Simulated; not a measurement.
**TlBr: what the settings do to the optical spectrum**

Settings are changed, step by step, from a base run on TlBr.

Program: an electronic-structure code. Level of theory: DFT, PBEsol, plane-wave PAW, default files, scalar-relativistic, independent-particle optical response without local fields. Results are calculated unless marked as measured.

### Step 1. The starting structure

Symmetry: Pm-3m, No. 221, cubic system. Conventional cell: a = 3.980 Å, b = 3.980 Å, c = 3.980 Å, α = 90.00°, β = 90.00°, γ = 90.00°. Nearest to Tl lie 8 Br at 3.45 Å. Nearest to Br lie 8 Tl at 3.45 Å. Farther neighbours and most contacts between anions are not listed.

### Step 2. Spectrum

With the density converged, the vertical transitions are summed over the zone.

input.yaml

```yaml
crystal:
  lattice:
    - [3.98, 0.0, 0.0]
    - [0.0, 3.98, 0.0]
    - [0.0, 0.0, 3.98]
  atoms:
    - { symbol: Tl, position: [0.0, 0.0, 0.0] }
    - { symbol: Br, position: [0.5, 0.5, 0.5] }
kpoints:
  mp_grid: { grid: [6, 6, 6] }
scf:
  occupations: { method: fixed }
hamiltonian:
  xc: pbesol
  pseudopotentials: { kind: paw }
output:
  optics:
    e_range: [0, 14]
    de: 0.05
    sigma: 0.1
    nscf_kmesh: { grid: [6, 6, 6] }
    bands: { spectra_wanted_up_to: 14 }
```

Launch:

```
$ dft run input.yaml --threads 4 --pin off --max-ram 8192MiB --backend cpu --events-out ev --progress --plain --runs-dir out
```

Numbers of over 12 decimals in the logs are rounded to 6 here.

The log of the run:

```text
[...]
Crystal: 2 atoms, lattice volume = 63.045 Å³
Basis set: ecut = 420 eV, 1237 PW (Γ)
Bands: 14, of which v1, the nominal top of the filled ones, is band 10 counted from 1 (9 counted from 0)
[...]
Space group: Pm-3m (ITA 221), of the structure as read, at distance tolerance 4.0e-5 Å
k-points: 20 of 216
[...]
preconditioner: auto → Resta (q_TF=auto, 2.253 Å⁻¹)  ε∞=3.6  [insulator: Δε(μ)=1.680 eV  Ē_g=12.898 eV  n_scr=18 (ndim 8)  ℏωp=20.9 eV  f_vac=0.000  ε∞_Penn≈3.6]
[...]
SCF 1 converged in 9 iterations: F = -14033.685235 eV  dr2 = 8.20e-14
[...]
SCF converged after 9 iterations
Free energy (F): -14033.685235 eV
[...]
Fermi energy:    5.017182 eV
[...]
(head of the table of spectra)
# eps_inf(xx yy zz) = 6.865991 6.865991 6.865991
# eps_inf_bands = all
# eps_inf_summed_bands(xx yy zz) = 6.761700 6.761700 6.761700
# eps_inf_completed(xx yy zz) = 6.865991 6.865991 6.865991
# k_sum = mesh_cells
# eps2_relative_error = 0.0013
# eps_inf_relative_error = 0.0038
# f_sum_n_eff(xx yy zz) = 15.316081 15.316081 15.316081 of n_electrons = 20.000000
# f_sum_n_eff_momentum_only(xx yy zz) = 11.868834 11.868834 11.868834
# n_bands = 31
# n_bands_set_by = photon_energy
# valid_up_to_ev = 24.074981
# evaluated_top_ev = 40.550000
# all_electron_strengths = true
# band_completion = completed
# lanczos_steps = 7
# wanted_up_to_ev = 14.000000
# change_inside_cells = 0.0003 (estimated)
```

Run time: 4.5 s. Hardware: 4 threads of Intel Xeon at 2.70GHz, shared host; peak memory 0.51 GiB.

This step gave:

* electronic dielectric constant ε∞, mean over x, y and z (by symmetry where fewer were run): 6.866
* absorption onset, first axis (α over 10⁴ cm⁻¹, or the direct gap if that lies higher): 1.780 eV
* main peak of Im epsilon, first axis: 4.702 eV
* photocurrent from vertical transitions in a film 500 nm thick on a perfect mirror (two passes), AM1.5G, no front reflection, all carriers collected: 19.71 mA/cm²
* least direct gap on the mesh: 1.729 eV
* bands summed: 31
* spectra valid up to: 24.07 eV
* program's estimate of the k-sum error in Im epsilon: 0.13 %
* electrons in the f-sum: 15.32

Im ε, any direction against photon energy; read off at these points:

photon energy (eV), Im ε, any direction and a bar:
```
     1.50        0.0 
     2.00        0.7 #
     2.50        1.3 ###
     3.00        3.3 #######
     3.50        4.8 #########
     4.00        8.4 #################
     4.50       12.7 #########################
     4.70       15.1 ##############################
     5.00       13.0 ##########################
     5.50        7.3 ###############
     6.00        4.9 ##########
     6.50        5.0 ##########
     7.00        3.6 #######
     7.50        2.7 #####
     8.00        1.6 ###
     8.40        3.6 #######
     8.50        3.4 #######
     9.00        2.9 ######
     9.50        3.2 ######
    10.00        1.8 ####
    10.50        1.3 ###
    11.00        1.2 ##
    11.50        1.5 ###
    12.00        1.4 ###
    12.50        1.2 ##
    13.00        1.6 ###
    13.50        2.1 ####
    14.00        1.2 ##
```

The most distinct maxima of the Im ε, any direction lie at 4.70 and 8.40 eV, the highest at 4.7 eV. 

### Step 3. Scissors of 0.4 eV

A scissors shift moves all empty bands up rigidly, as a cheap stand-in for the quasiparticle correction.

input.yaml, as its differences from that of step 2:

```diff
@@ -20,2 +20,3 @@
     sigma: 0.1
+    scissors: 0.4
     nscf_kmesh: { grid: [6, 6, 6] }
```

The log of the run:

```text
[...]
Crystal: 2 atoms, lattice volume = 63.045 Å³
Basis set: ecut = 420 eV, 1237 PW (Γ)
Bands: 14, of which v1, the nominal top of the filled ones, is band 10 counted from 1 (9 counted from 0)
[...]
k-points: 20 of 216
[...]
SCF 1 converged in 9 iterations: F = -14033.685235 eV  dr2 = 8.20e-14
[...]
SCF converged after 9 iterations
Free energy (F): -14033.685235 eV
[...]
Fermi energy:    5.017182 eV
[...]
(head of the table of spectra)
# eps_inf(xx yy zz) = 6.429172 6.429172 6.429172
# eps_inf_bands = all
# eps_inf_summed_bands(xx yy zz) = 6.319282 6.319282 6.319282
# eps_inf_completed(xx yy zz) = 6.429172 6.429172 6.429172
# k_sum = mesh_cells
# eps2_relative_error = 0.0013
# eps_inf_relative_error = 0.0039
# f_sum_n_eff(xx yy zz) = 14.989838 14.989838 14.989838 of n_electrons = 20.000000
# f_sum_n_eff_momentum_only(xx yy zz) = 11.668049 11.668049 11.668049
# n_bands = 30
# n_bands_set_by = photon_energy
# valid_up_to_ev = 23.492916
# evaluated_top_ev = 40.950000
# all_electron_strengths = true
# band_completion = completed
# lanczos_steps = 7
# wanted_up_to_ev = 14.000000
# change_inside_cells = 0.0005 (estimated)
```

Elapsed: 4.2 s, on 4 threads; peak memory 0.51 GiB; 14 s of CPU time.

Read-outs, printed or worked out from the files:

```
electronic dielectric constant ε∞, mean over x, y and z (by symmetry where fewer were run)                                                          : 6.429
absorption onset, first axis (α over 10⁴ cm⁻¹, or the direct gap if that lies higher)                                                               : 2.159 eV
main peak of Im epsilon, first axis                                                                                                                 : 5.102 eV
photocurrent from vertical transitions in a film 500 nm thick on a perfect mirror (two passes), AM1.5G, no front reflection, all carriers collected : 11.02 mA/cm²
least direct gap on the mesh                                                                                                                        : 2.129 eV
bands summed                                                                                                                                        : 30
spectra valid up to                                                                                                                                 : 23.49 eV
electrons in the f-sum                                                                                                                              : 14.99
```

The runs together. Table of Im ε by photon energy; read off at these points:

| photon energy (eV) | base run | scissors of 0.4 eV |
| --- | --- | --- |
| 1.500 | 1.1e-4 | 0 |
| 1.750 | 0.234 | 0 |
| 2.000 | 0.735 | 0.00817 |
| 2.250 | 0.960 | 0.508 |
| 2.500 | 1.34 | 0.832 |
| 2.750 | 2.56 | 1.05 |
| 3.000 | 3.31 | 1.87 |
| 3.250 | 3.98 | 2.90 |
| 3.500 | 4.78 | 3.58 |
| 3.750 | 6.19 | 4.28 |
| 4.000 | 8.39 | 5.20 |
| 4.250 | 10.3 | 7.25 |
| 4.500 | 12.7 | 9.02 |
| 4.700 | 15.1 | 10.8 |
| 4.750 | 14.9 | 11.2 |
| 5.000 | 13.0 | 14.2 |
| 5.100 | 11.1 | 15.1 |
| 5.250 | 8.87 | 14.4 |
| 5.500 | 7.32 | 11.1 |
| 5.750 | 7.06 | 8.06 |
| 6.000 | 4.91 | 7.21 |
| 6.250 | 4.32 | 5.99 |
| 6.500 | 5.04 | 4.56 |
| 6.750 | 4.40 | 4.45 |
| 7.000 | 3.64 | 4.92 |
| 7.250 | 3.80 | 4.01 |
| 7.500 | 2.72 | 3.67 |
| 7.750 | 1.74 | 3.38 |
| 8.000 | 1.58 | 2.28 |
| 8.250 | 2.78 | 1.59 |
| 8.400 | 3.65 | 1.58 |
| 8.500 | 3.39 | 1.93 |
| 8.750 | 2.95 | 3.51 |
| 9.000 | 2.90 | 3.15 |
| 9.250 | 3.31 | 2.88 |
| 9.500 | 3.16 | 2.98 |
| 9.750 | 2.27 | 3.49 |
| 10.000 | 1.84 | 2.75 |
| 10.250 | 1.55 | 2.07 |
| 10.500 | 1.33 | 1.71 |
| 10.750 | 1.20 | 1.45 |
| 11.000 | 1.16 | 1.27 |
| 11.250 | 1.29 | 1.18 |
| 11.500 | 1.55 | 1.16 |
| 11.750 | 1.37 | 1.47 |
| 12.000 | 1.41 | 1.46 |
| 12.250 | 1.19 | 1.43 |
| 12.500 | 1.21 | 1.28 |
| 12.750 | 1.37 | 1.21 |
| 13.000 | 1.60 | 1.23 |
| 13.250 | 1.88 | 1.47 |
| 13.500 | 2.14 | 1.68 |
| 13.750 | 1.47 | 2.09 |
| 14.000 | 1.21 | 1.84 |

ε∞ goes from 6.87 to 6.43, the least direct gap goes from 1.73 to 2.13 eV, the onset goes from 1.78 to 2.16 eV and the main peak goes from 4.70 to 5.10 eV, at about the same cost.

### Step 4. Scissors of 0.8 eV

The gap is opened by hand; the transitions move up and the static response falls.

input.yaml, as its differences from that of step 3:

```diff
@@ -20,3 +20,3 @@
     sigma: 0.1
-    scissors: 0.4
+    scissors: 0.8
     nscf_kmesh: { grid: [6, 6, 6] }
```

The log of the run:

```text
[...]
Crystal: 2 atoms, lattice volume = 63.045 Å³
Basis set: ecut = 420 eV, 1237 PW (Γ)
Bands: 14, of which v1, the nominal top of the filled ones, is band 10 counted from 1 (9 counted from 0)
[...]
k-points: 20 of 216
[...]
SCF 1 converged in 9 iterations: F = -14033.685235 eV  dr2 = 8.20e-14
[...]
SCF converged after 9 iterations
Free energy (F): -14033.685235 eV
[...]
Fermi energy:    5.017182 eV
[...]
(head of the table of spectra)
# eps_inf(xx yy zz) = 6.061145 6.061145 6.061145
# eps_inf_bands = all
# eps_inf_summed_bands(xx yy zz) = 5.945910 5.945910 5.945910
# eps_inf_completed(xx yy zz) = 6.061145 6.061145 6.061145
# k_sum = mesh_cells
# eps2_relative_error = 0.0013
# eps_inf_relative_error = 0.0040
# f_sum_n_eff(xx yy zz) = 14.644380 14.644380 14.644380 of n_electrons = 20.000000
# f_sum_n_eff_momentum_only(xx yy zz) = 11.459774 11.459774 11.459774
# n_bands = 29
# n_bands_set_by = photon_energy
# valid_up_to_ev = 22.573666
# evaluated_top_ev = 40.000000
# all_electron_strengths = true
# band_completion = completed
# lanczos_steps = 7
# wanted_up_to_ev = 14.000000
# change_inside_cells = 0.0006 (estimated)
```

The job ended after 4.1 s (4 threads; peak memory 0.51 GiB; 14 s of CPU time).

This step gave:

* electronic dielectric constant ε∞, mean over x, y and z (by symmetry where fewer were run): 6.061
* absorption onset, first axis (α over 10⁴ cm⁻¹, or the direct gap if that lies higher): 2.544 eV
* main peak of Im epsilon, first axis: 5.502 eV
* photocurrent from vertical transitions in a film 500 nm thick on a perfect mirror (two passes), AM1.5G, no front reflection, all carriers collected: 5.442 mA/cm²
* least direct gap on the mesh: 2.529 eV
* bands summed: 29
* spectra valid up to: 22.57 eV
* electrons in the f-sum: 14.64

The runs together. Im ε against photon energy; read off at these points:

| photon energy (eV) | base run | scissors of 0.8 eV |
| --- | --- | --- |
| 1.50 | 1.1e-4 | 0 |
| 2.00 | 0.735 | 0 |
| 2.50 | 1.34 | 0.110 |
| 3.00 | 3.31 | 0.917 |
| 3.50 | 4.78 | 2.37 |
| 4.00 | 8.39 | 3.84 |
| 4.50 | 12.7 | 5.78 |
| 4.70 | 15.1 | 7.73 |
| 5.00 | 13.0 | 9.78 |
| 5.50 | 7.32 | 15.1 |
| 6.00 | 4.91 | 9.43 |
| 6.50 | 5.04 | 7.28 |
| 7.00 | 3.64 | 4.35 |
| 7.50 | 2.72 | 4.58 |
| 8.00 | 1.58 | 3.83 |
| 8.40 | 3.65 | 2.28 |
| 8.50 | 3.39 | 1.87 |
| 9.00 | 2.90 | 2.45 |
| 9.50 | 3.16 | 3.02 |
| 10.00 | 1.84 | 3.17 |
| 10.50 | 1.33 | 2.40 |
| 11.00 | 1.16 | 1.60 |
| 11.50 | 1.55 | 1.22 |
| 12.00 | 1.41 | 1.23 |
| 12.50 | 1.21 | 1.38 |
| 13.00 | 1.60 | 1.20 |
| 13.50 | 2.14 | 1.31 |
| 14.00 | 1.21 | 1.79 |

ε∞ goes from 6.87 to 6.06, the least direct gap goes from 1.73 to 2.53 eV, the onset goes from 1.78 to 2.54 eV and the main peak goes from 4.70 to 5.50 eV, at about the same cost.

### Step 5. Scissors of 1.2 eV

input.yaml, as its differences from that of step 4:

```diff
@@ -20,3 +20,3 @@
     sigma: 0.1
-    scissors: 0.8
+    scissors: 1.2
     nscf_kmesh: { grid: [6, 6, 6] }
```

The log of the run:

```text
[...]
Crystal: 2 atoms, lattice volume = 63.045 Å³
Basis set: ecut = 420 eV, 1237 PW (Γ)
Bands: 14, of which v1, the nominal top of the filled ones, is band 10 counted from 1 (9 counted from 0)
[...]
k-points: 20 of 216
[...]
SCF 1 converged in 9 iterations: F = -14033.685235 eV  dr2 = 8.20e-14
[...]
SCF converged after 9 iterations
Free energy (F): -14033.685235 eV
[...]
Fermi energy:    5.017182 eV
[...]
(head of the table of spectra)
# eps_inf(xx yy zz) = 5.746441 5.746441 5.746441
# eps_inf_bands = all
# eps_inf_summed_bands(xx yy zz) = 5.632261 5.632261 5.632261
# eps_inf_completed(xx yy zz) = 5.746441 5.746441 5.746441
# k_sum = mesh_cells
# eps2_relative_error = 0.0013
# eps_inf_relative_error = 0.0040
# f_sum_n_eff(xx yy zz) = 14.644380 14.644380 14.644380 of n_electrons = 20.000000
# f_sum_n_eff_momentum_only(xx yy zz) = 11.459774 11.459774 11.459774
# n_bands = 29
# n_bands_set_by = photon_energy
# valid_up_to_ev = 22.973666
# evaluated_top_ev = 40.400000
# all_electron_strengths = true
# band_completion = completed
# lanczos_steps = 7
# wanted_up_to_ev = 14.000000
# change_inside_cells = 0.0006 (estimated)
```

Run time: 4.6 s. Hardware: 4 threads; peak memory 0.5 GiB; 15 s of CPU time.

Numbers from this step:

| Item | Value |
| --- | --- |
| electronic dielectric constant ε∞, mean over x, y and z (by symmetry where fewer were run) | 5.746 |
| absorption onset, first axis (α over 10⁴ cm⁻¹, or the direct gap if that lies higher) | 2.932 eV |
| main peak of Im epsilon, first axis | 5.902 eV |
| photocurrent from vertical transitions in a film 500 nm thick on a perfect mirror (two passes), AM1.5G, no front reflection, all carriers collected | 2.121 mA/cm² |
| least direct gap on the mesh | 2.929 eV |
| spectra valid up to | 22.97 eV |

The runs together. Im ε against photon energy; read off at these points:

| photon energy (eV) | base run | scissors of 1.2 eV |
| --- | --- | --- |
| 1.50 | 1.1e-4 | 0 |
| 2.00 | 0.735 | 0 |
| 2.50 | 1.34 | 0 |
| 3.00 | 3.31 | 0.379 |
| 3.50 | 4.78 | 1.01 |
| 4.00 | 8.39 | 2.74 |
| 4.50 | 12.7 | 4.13 |
| 4.70 | 15.1 | 4.78 |
| 5.00 | 13.0 | 6.70 |
| 5.50 | 7.32 | 10.8 |
| 5.90 | 5.50 | 15.1 |
| 6.00 | 4.91 | 14.6 |
| 6.50 | 5.04 | 8.43 |
| 7.00 | 3.64 | 6.57 |
| 7.50 | 2.72 | 4.35 |
| 8.00 | 1.58 | 4.21 |
| 8.40 | 3.65 | 3.83 |
| 8.50 | 3.39 | 3.64 |
| 9.00 | 2.90 | 1.65 |
| 9.50 | 3.16 | 3.18 |
| 10.00 | 1.84 | 2.91 |
| 10.50 | 1.33 | 3.44 |
| 11.00 | 1.16 | 2.16 |
| 11.50 | 1.55 | 1.50 |
| 12.00 | 1.41 | 1.19 |
| 12.50 | 1.21 | 1.38 |
| 13.00 | 1.60 | 1.40 |
| 13.50 | 2.14 | 1.20 |
| 14.00 | 1.21 | 1.42 |

ε∞ goes from 6.87 to 5.75, the least direct gap goes from 1.73 to 2.93 eV, the onset goes from 1.78 to 2.93 eV and the main peak goes from 4.70 to 5.90 eV, at about the same cost.

### Step 6. Scissors of 1.6 eV

input.yaml, as its differences from that of step 5:

```diff
@@ -20,3 +20,3 @@
     sigma: 0.1
-    scissors: 1.2
+    scissors: 1.6
     nscf_kmesh: { grid: [6, 6, 6] }
```

The log of the run:

```text
[...]
Crystal: 2 atoms, lattice volume = 63.045 Å³
Basis set: ecut = 420 eV, 1237 PW (Γ)
Bands: 14, of which v1, the nominal top of the filled ones, is band 10 counted from 1 (9 counted from 0)
[...]
k-points: 20 of 216
[...]
SCF 1 converged in 9 iterations: F = -14033.685235 eV  dr2 = 8.20e-14
[...]
SCF converged after 9 iterations
Free energy (F): -14033.685235 eV
[...]
Fermi energy:    5.017182 eV
[...]
(head of the table of spectra)
# eps_inf(xx yy zz) = 5.474500 5.474500 5.474500
# eps_inf_bands = all
# eps_inf_summed_bands(xx yy zz) = 5.352163 5.352163 5.352163
# eps_inf_completed(xx yy zz) = 5.474500 5.474500 5.474500
# k_sum = mesh_cells
# eps2_relative_error = 0.0013
# eps_inf_relative_error = 0.0039
# f_sum_n_eff(xx yy zz) = 14.278120 14.278120 14.278120 of n_electrons = 20.000000
# f_sum_n_eff_momentum_only(xx yy zz) = 11.226728 11.226728 11.226728
# n_bands = 28
# n_bands_set_by = photon_energy
# valid_up_to_ev = 22.023465
# evaluated_top_ev = 39.500000
# all_electron_strengths = true
# band_completion = completed
# lanczos_steps = 8
# wanted_up_to_ev = 14.000000
# change_inside_cells = 0.0009 (estimated)
```

The job ended after 5.4 s (4 threads; peak memory 0.5 GiB; 17 s of CPU time).

Numbers from this step:

```
electronic dielectric constant ε∞, mean over x, y and z (by symmetry where fewer were run)                                                          : 5.474
absorption onset, first axis (α over 10⁴ cm⁻¹, or the direct gap if that lies higher)                                                               : 3.329 eV
main peak of Im epsilon, first axis                                                                                                                 : 6.302 eV
photocurrent from vertical transitions in a film 500 nm thick on a perfect mirror (two passes), AM1.5G, no front reflection, all carriers collected : 0.7091 mA/cm²
least direct gap on the mesh                                                                                                                        : 3.329 eV
bands summed                                                                                                                                        : 28
spectra valid up to                                                                                                                                 : 22.02 eV
electrons in the f-sum                                                                                                                              : 14.28
```

(Part 1 of 2 ends here.)

[Logs are printed without paths, hosts, clocks, repeated set-up lines and the standing remarks that a program may print on its own settings, such as how far it seeks lower states.]

[Hosts, paths, dates, database ids (printed as entryN), source tags and the programs' standing remarks are cut or masked in the printed files.]
